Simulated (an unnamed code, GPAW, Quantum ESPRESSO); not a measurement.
# Bilayer T-ZrS2: surface electronic structure, part 8 of 8

Wanted: the bands by layer, the work function or ionisation potential, and valence spectra of bilayer T-ZrS2.

unnamed code, Quantum ESPRESSO 7.5 and GPAW 26.7.0; DFT, PBEsol, plane-wave PAW, default files, scalar-relativistic (the session's first sound run).

So far. Step 4 (Layer-resolved bands, DOS and potential): The largest force component on a free atom is 0.082 eV/Å. The relaxation held a dispersion term that this run leaves out, so the two needn't agree; the term doesn't enter the levels.

## Step 10: GPAW with atomic orbitals (continued)

Level of this step: DFT, PBEsol, PAW datasets of GPAW, numerical atomic orbitals (LCAO), scalar-relativistic (GPAW).

The planar mean, electrostatic potential oscillates, so the rows of the table below give means over windows of 1 Å about each position, cut where the curve ends. Its maxima inside the range that stand out by 2 % of the span (Å: eV): 8.3: -5.88, 9.9: -5.88, 11.9: 5.23, 13.9: -5.88, 15.4: -5.88. Its minima: 7.7: -13.3, 9.1: -17.1, 10.5: -13.4, 13.3: -13.4, 14.7: -17.1, 16.0: -13.3.

From the valence-band maximum. The planar mean, electrostatic potential by z; means over each step:

```
z (Å)  planar mean, electrostatic potential (eV)
    0                                       6.35
    1                                       6.35
    2                                       6.35
    3                                       6.35
    4                                       6.35
    5                                       6.35
    6                                       6.07
    7                                    -0.0650
    8                                      -9.20
    9                                      -13.7
   10                                      -8.58
   11                                      -3.79
   12                                       4.50
   13                                      -7.30
   14                                      -9.07
   15                                      -12.0
   16                                      -9.41
   17                                       2.97
   18                                       6.23
   19                                       6.35
   20                                       6.35
   21                                       6.35
   22                                       6.35
   23                                       6.35
```

The DOS has structure finer than the step of the table below, so its rows give means over 0.5 eV, whole bins alone (the curve runs from -14.1 to 4.31 eV). Peaks (eV: height): -11.39: 11.0, -3.99: 5.46, -3.49: 8.47, -2.59: 10.4, -2.19: 8.81, -1.29: 7.07, 3.51: 9.05.

Table of DOS by E, zero at the valence-band maximum; means over each step:

```
E (eV)  DOS (states/eV/cell)
 -13.5                     0
 -13.0                 0.190
 -12.5                  1.34
 -12.0                  4.20
 -11.5                  9.34
 -11.0                 0.924
 -10.5                     0
 -10.0                     0
  -9.5                     0
  -9.0                     0
  -8.5                     0
  -8.0                     0
  -7.5                     0
  -7.0                     0
  -6.5                     0
  -6.0                     0
  -5.5                     0
  -5.0                0.0689
  -4.5                  2.27
  -4.0                  4.31
  -3.5                  6.61
  -3.0                  6.22
  -2.5                  8.64
  -2.0                  5.75
  -1.5                  5.23
  -1.0                  5.28
  -0.5                  2.83
   0.0                 0.787
   0.5                0.0253
   1.0                  1.61
   1.5                  3.97
   2.0                  3.45
   2.5                  2.93
   3.0                  5.70
   3.5                  6.25
   4.0                0.0647
```

Levels are drawn here with a half width of 0.08 eV, so heights of A(k,E) don't compare between steps with other widths.

## Step 11: The programs side by side

Each program ran the same cell and functional with its own potentials and basis. Levels are from each run's zero of energy. The LCAO run uses a double-zeta polarised basis, which isn't converged: its levels can miss those of plane waves by tenths of an eV or more, filled ones included.

```
                             quantity  unnamed    QE   GPAW  GPAW LCAO
ionisation potential, upper face (eV)    6.36   6.36   6.36       6.35
                      level at K (eV)   -2.01  -2.01  -2.01      -2.01
                      level at K (eV)   -1.91  -1.91  -1.91      -1.89
                      level at K (eV)   -1.79  -1.79  -1.79      -1.89
                      level at K (eV)   -1.44  -1.44  -1.44      -1.53
                      level at Γ (eV)   -1.44  -1.43  -1.44      -1.45
                      level at Γ (eV)   -0.25  -0.24  -0.25      -0.26
                      level at Γ (eV)   -0.14  -0.14  -0.14      -0.12
                      level at Γ (eV)    0.00   0.00   0.00       0.00
                      level at M (eV)   -0.89  -0.89  -0.89      -0.91
                      level at M (eV)   -0.86  -0.86  -0.86      -0.91
                      level at M (eV)    0.97   0.97   0.96       0.96
                      level at M (eV)    1.06   1.06   1.06       0.96
```

## Step 12: Another try

In this try the input is made faulty on purpose, to show what that does.

This step: DFT, PBEsol, plane-wave PAW, default files, scalar-relativistic; changed: ENCUT = 60, scf.max_iter = 75 (unnamed code).

File input.yaml:

```yaml
crystal:
  lattice:
    - [3.6299990409, -3.0e-10, 0.0]
    - [-1.8149995202, 3.1436713853, 0.0]
    - [0.0, 0.0, 23.76564]
  atoms:
    - { symbol: S, position: [0.3333333333, 0.6666666667, 0.6775613336] }
    - { symbol: Zr, position: [0.0, 0.0, 0.6168457984] }
    - { symbol: S, position: [0.6666666667, 0.3333333333, 0.5561291409] }
    - { symbol: S, position: [0.3333333333, 0.6666666667, 0.4438708591] }
    - { symbol: Zr, position: [0.0, 0.0, 0.3831542016] }
    - { symbol: S, position: [0.6666666667, 0.3333333333, 0.3224386664] }
kpoints:
  mp_grid: { grid: [12, 12, 1] }
scf:
  occupations: { method: fermi_dirac, width: 0.02 }
  n_extra_bands: 9
  max_iter: 75
hamiltonian:
  xc: pbesol
  pseudopotentials: { kind: paw }
output:
  forces: true
  write_potential: true
  volumetric_format: []
  dos:
    projected: true
    de: 0.05
    e_range: [-30, 12]
    method: { smearing: { sigma: 0.12, scheme: gaussian } }
ENCUT: 60
```

Launch:

```sh
$ dft run input.yaml --threads 8 --pin off --max-ram 14336MiB --backend cpu --events-out ev --progress --plain --runs-dir out
```

Numbers of over 12 decimals in the logs are rounded to 6 here.

The log of the run:

```text
Error: YAML parse error: error: line 31 column 1: unknown field `ENCUT`, expected one of crystal, accuracy, basis, kpoints, hamiltonian, magnetization, projection, total_charge, correlation, batch, efield, external_charges, scf, relax, neb, saddle, md, ramp, phonons, dielectric, real_time, elastic, magnetic_configurations, gw, evaluate, workflow, output, checkpoint, execution
  --> <input>:31:1
   |
29 |     e_range: [-30, 12]
30 |     method: { smearing: { sigma: 0.12, scheme: gaussian } }
31 | ENCUT: 60
   | ^ unknown field `ENCUT`, expected one of crystal, accuracy, basis, kpoints, hamiltonian, magnetization, projection, total_charge, correlation, batch, efield, external_charges, scf, relax, neb, saddle, md, ramp, phonons, dielectric, real_time, elastic, magnetic_configurations, gw, evaluate, workflow, output, checkpoint, execution
```

Wall time 0.03 s (8 threads of AMD EPYC 9B14 (Zen 4), shared host); peak memory 0.03 GiB.

The run ended with an error.

The program's message: “Error: YAML parse error: error: line 31 column 1: unknown field `ENCUT`, expected one of crystal, accuracy, basis, kpoints, hamiltonian, magnetization, projection, total_charge, correlation, batch, ef …”

The change that led to it: ENCUT = 60.

## Step 13: Summary of results

| Item | Value |
| --- | --- |
| ionisation potential | 6.36 eV |
| electron affinity (Kohn–Sham) | 5.39 eV |

What this shows: The valence top of bilayer T-ZrS2 lies 6.36 eV below the vacuum and the lowest empty level 5.39 eV. The gap on the path is indirect, from Γ to M. The scalar-relativistic gap is 0.24 eV wider than in the crystal as given, the usual direction, since the bands that disperse along the stacking narrow in few sheets; relaxation of the sheet may add to it. At 21.2 eV the valence spectrum has its highest listed peak within 9.85 eV at 2.5 eV (Zr 4d). At 1486.7 eV the valence spectrum has its highest listed peaks within 13 eV at 2.5 eV (S 3p) and 11.5 eV (S 3s), and the deeper Zr 4p line at 26.8 eV is higher still (without the spin–orbit splitting that a measurement shows). The shell named is the one with most of the intensity, cross sections included, not always the one with most states there. The plane-wave programs agree on the ionisation potential, upper face to 0.01 eV. Over the 12 levels in this table, those of QE differ from the unnamed code's by 0.001 eV on average and 0.003 eV at most, matching each to the nearest level within 0.3 eV. Over the 12 levels in this table, those of GPAW differ from the unnamed code's by 0.001 eV on average and 0.005 eV at most, matching each to the nearest level within 0.3 eV. Over the 12 levels in this table, those of GPAW LCAO differ from the unnamed code's by 0.036 eV on average and 0.101 eV at most, matching each to the nearest level within 0.3 eV. The affinity uses the Kohn–Sham gap, which is too small, so the true affinity is lower and the true ionisation potential usually higher.

[Logs are printed without paths, hosts, clocks, repeated set-up lines and the standing remarks that a program may print on its own settings, such as how far it seeks lower states.]

[Hosts, paths, dates, database ids (printed as entryN), source tags and the programs' standing remarks are cut or masked in the printed files.]

[Maps of the electrostatic potential energy from the unnamed code leave out the sawtooth potential of an applied field or a dipole correction, so their vacuum need not be flat; work functions include it.]
